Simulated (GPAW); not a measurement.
# Cl K edge and coordination

What changes at the Cl K edge between sites of different coordination?

Each spectrum comes from a core-hole supercell calculation (GPAW, LDA, full core hole (charged cell), supercells with 7.3 to 7.4 Å between holes, Gaussian full width 0.9 eV up to 4 eV, rising linearly to 3.5 eV at 25 eV). Logs are left out.

The database entry behind the starting cell is an old determination (1928), so it need not match the best structure at ambient conditions.

### Step 1. The absorbers

| crystal | absorber's surroundings | own zero (eV) | rising edge (eV) | first and strongest maxima up to 24 eV above its own zero, eV (height) |
| --- | --- | --- | --- | --- |
| CsCdCl3 (Pm-3m) | 2 Cd at 2.60 Å (linear, site symmetry 4/mmm) | 2806.1 | 2808.9 | 3.2 eV (0.79), 6.1 eV (2.24), 9.0 eV (1.63) and 18.6 eV (1.46) |
| CdCl2 (R-3m) | 3 Cd at 2.66 Å (pyramidal, site symmetry 3m) | 2807.6 | 2808.3 | 1.5 eV (2.40), 6.9 eV (1.92) and 17.1 eV (1.48) |

The rising edge is the photon energy at which the scaled intensity first reaches 0.6 (total-energy differences plus the lowest empty eigenvalue of the charged cell, less 17.8 eV, the free-atom term for the hole's spin); it carries a common error. In the free atom LDA prices this hole about 10 eV below PBE, which is itself good to a few eV.

### Step 2. The spectra

Energy from 2806.1 eV, the lowest zero; each curve has a mean of 1 over its first 20 eV:

```tsv
E (eV)	CsCdCl3	CdCl2
-2.00	0.00	0.00
-1.25	0.00	0.00
-0.50	0.00	0.00
0.25	0.02	0.00
1.00	0.09	0.01
1.75	0.39	0.16
2.50	0.52	1.51
3.25	0.79	1.90
4.00	0.43	0.15
4.75	0.60	0.16
5.50	1.73	0.72
6.25	2.20	1.17
7.00	1.87	1.63
7.75	1.65	1.85
8.50	1.56	1.90
9.25	1.59	1.24
10.00	1.03	0.57
10.75	0.52	0.47
11.50	0.43	0.43
12.25	0.49	0.47
13.00	0.59	0.55
13.75	0.74	0.63
14.50	0.87	0.72
15.25	0.94	0.81
16.00	1.02	0.92
16.75	1.17	1.10
17.50	1.35	1.31
18.25	1.45	1.46
19.00	1.45	1.45
19.75	1.35	1.31
20.50	1.22	1.15
21.25	1.13	1.05
22.00	1.11	1.01
22.75	1.16	1.02
23.50	1.21	1.03
24.25	1.22	1.02
25.00	1.21	1.02
25.75	1.17	1.04
26.50	1.15	1.10
27.25	1.15	1.18
28.00	1.18	1.25
28.75	1.26	1.30
29.50	1.39	1.32
30.25	1.51	1.31
31.00	1.60	1.28
31.75	1.60	1.24
```

### Step 3. Reading

After the best relative shift (up to 4 eV allowed) the shapes differ by 38 % r.m.s. (of the curve's own r.m.s. level). Between 0 and 20 eV on the axis shown, they part most near 2.8 eV, where CdCl2 (R-3m) is higher by 1.7. The rising edges span 0.6 eV, lowest for CdCl2 (R-3m). A K edge sees empty p states on the absorber.

 Lifetime broadening is put in by hand, and intensities beyond about 20 eV depend on it. Meshes are coarse enough for small ripples in CsCdCl3 (Pm-3m) and CdCl2 (R-3m). The structures are entries of the Crystallography Open Database, used as given.

Wall times in the study that this comes from, which may hold more runs than are used here (GPAW, LDA), on shared hosts:

| run | formula | atoms | k-mesh | cutoff | spectrum's k-mesh | empty bands | core hole | hardware | wall time |
| --- | --- | --- | --- | --- | --- | --- | --- | --- | --- |
| SCF | CdCl2 | 3 | 8×8×8 | 500 eV | – | – | – | 8 MPI ranks of Arm Neoverse V2 | 29 s |
| SCF | CdCl2 | 12 | 3×3×3 | 500 eV | – | – | – | 8 MPI ranks of Arm Neoverse V2 | 19 s |
| core-level spectrum | CdCl2 | 12 | 3×3×3 | 500 eV | 4×4×4 | 180 | FCH | 8 MPI ranks of Arm Neoverse V2 | 2.2 min |
| SCF | CsCdCl3 | 5 | 5×5×5 | 430 eV | – | – | – | 4 MPI ranks of Intel Xeon Platinum 8375C at 2.90GHz (Ice Lake) | 8.2 s |
| SCF | CsCdCl3 | 10 | 3×3×3 | 430 eV | – | – | – | 4 MPI ranks of Intel Xeon Platinum 8375C at 2.90GHz (Ice Lake) | 20 s |
| core-level spectrum | CsCdCl3 | 10 | 3×3×3 | 430 eV | 4×4×4 | 170 | FCH | 4 MPI ranks of Intel Xeon Platinum 8375C at 2.90GHz (Ice Lake) | 1.8 min |

[Logs are printed without paths, hosts, clocks, repeated set-up lines and the standing remarks that a program may print on its own settings, such as how far it seeks lower states.]

[Hosts, paths, dates, database ids (printed as entryN), source tags and the programs' standing remarks are cut or masked in the printed files.]
